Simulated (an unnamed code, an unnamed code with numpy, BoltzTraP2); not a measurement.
# InP: hole mobility, acoustic against temperature, fitted and tested on a withheld row

System: InP, 2 In and 2 P in the cell, space group P6_3mc. Cell as run: a = 4.111, b = 4.111, c = 6.755 Å, angles 90.0, 90.0, 120.0°, 4 atoms. From the study “What limits the mobility in InP”.

Method: DFT LDA, scalar-relativistic, plane waves, PAW (unnamed code). Settings shared by all rows: cutoff 420 eV. The relaxation-time mobilities include in-scattering, computed again from the inputs after a first pass without it. The continuum model cannot tell whether a carrier traps itself on a few atoms, as holes do in many halides and oxides. Two models stand side by side: the polaron model dresses the carrier and counts polar modes alone, while the relaxation-time model keeps the bare mass and adds acoustic and impurity scattering, so their mobilities need not agree. Hellwarth's formula also reads low where kT is well under the phonon energy, by about 3kT/2ħω. These are closed-form models on parabolic, isotropic bands, good for trends.

Models at n = N_ionised = 1e16 cm^-3; no intervalley or optical deformation scattering.

The table, with one value held back:

```tsv
temperature (K)	hole mobility, acoustic (cm²/Vs)
100	8210
150	4470
200	2900
300	1580
400	1030
500	734
700	?
```

**Question.** Fit the rows given and predict the hole mobility, acoustic at temperature = 700 K.

**Law.** Phonon-limited mobilities often follow a power of the temperature over a limited range, a straight line of ln μ against ln T. Only rows from 200 K up are used. In symbols, ln μ = c0 + c1 ln T, with hole mobility, acoustic in cm²/Vs.

**Fit.** Least squares on 4 rows: the means are 5.80205 for ln T and 7.21837 for ln μ; the sums about the means are Sxx = 0.469506 and Sxy = -0.703295. So c1 = Sxy/Sxx = -1.4979 and c0 = 7.21837 − c1 × 5.80205 = 15.91.

```tsv
temperature (K)	ln T	ln μ	computed	fit	computed − fit
200	5.2983	7.9725	2900	2903.5	-3.5
300	5.7038	7.3652	1580	1581.7	-1.7
400	5.9915	6.9373	1030	1028.0	2.0
500	6.2146	6.5985	734	735.9	-1.9
```

The exponent is c1 = -1.5, so μ goes as T^-1.5 over this range. This recovers the T^(−3/2) law that the deformation-potential formula has built in.

**Prediction.** At temperature = 700 K, ln T = 6.5511, the fit gives ln μ = 6.0971, so the law predicts 444.6 cm²/Vs. The computed value is 443 cm²/Vs, 1.6 below the prediction. The row lies beyond the fitted rows, so this is an extrapolation.

Measured cost of this study's runs, whether or not they are used above (LDA, InP, 4 atoms), all on 2 threads of AMD EPYC 7B13 (Zen 3), shared host:

| program | run | k-mesh | cutoff | dense mesh | runs | wall time |
| --- | --- | --- | --- | --- | --- | --- |
| unnamed code | SCF | 6×6×4 | 420 eV | – | 1 | 1.7 s |
| unnamed code | cell relaxation | 12×12×6 | 420 eV | – | 3 | 13 to 33 s each |
| unnamed code | SCF, dense-mesh levels and bands, from a saved state | 12×12×6 | 420 eV | 18×18×10 | 1 | 24 s |
| unnamed code | SCF and states at listed k-points, from a saved state | 12×12×6 | 420 eV | – | 3 | 6.9 to 17 s each |
| BoltzTraP2 | BoltzTraP2 interpolation and integration | – | – | 18×18×10 | 1 | 5.8 s |
| unnamed code | relaxation of atoms and states at listed k-points | 6×6×4 | 420 eV | – | 6 | 4 to 9.8 s each |
| unnamed code | DFPT phonons | 12×12×6 | 420 eV | – | 1 | 4.1 min |

[Launcher and loader lines and one remark on files are left out of these logs.]

[Logs are printed without paths, hosts, clocks, repeated set-up lines and the standing remarks that a program may print on its own settings, such as how far it seeks lower states.]

[Hosts, paths, dates, database ids (printed as entryN), source tags and the programs' standing remarks are cut or masked in the printed files.]
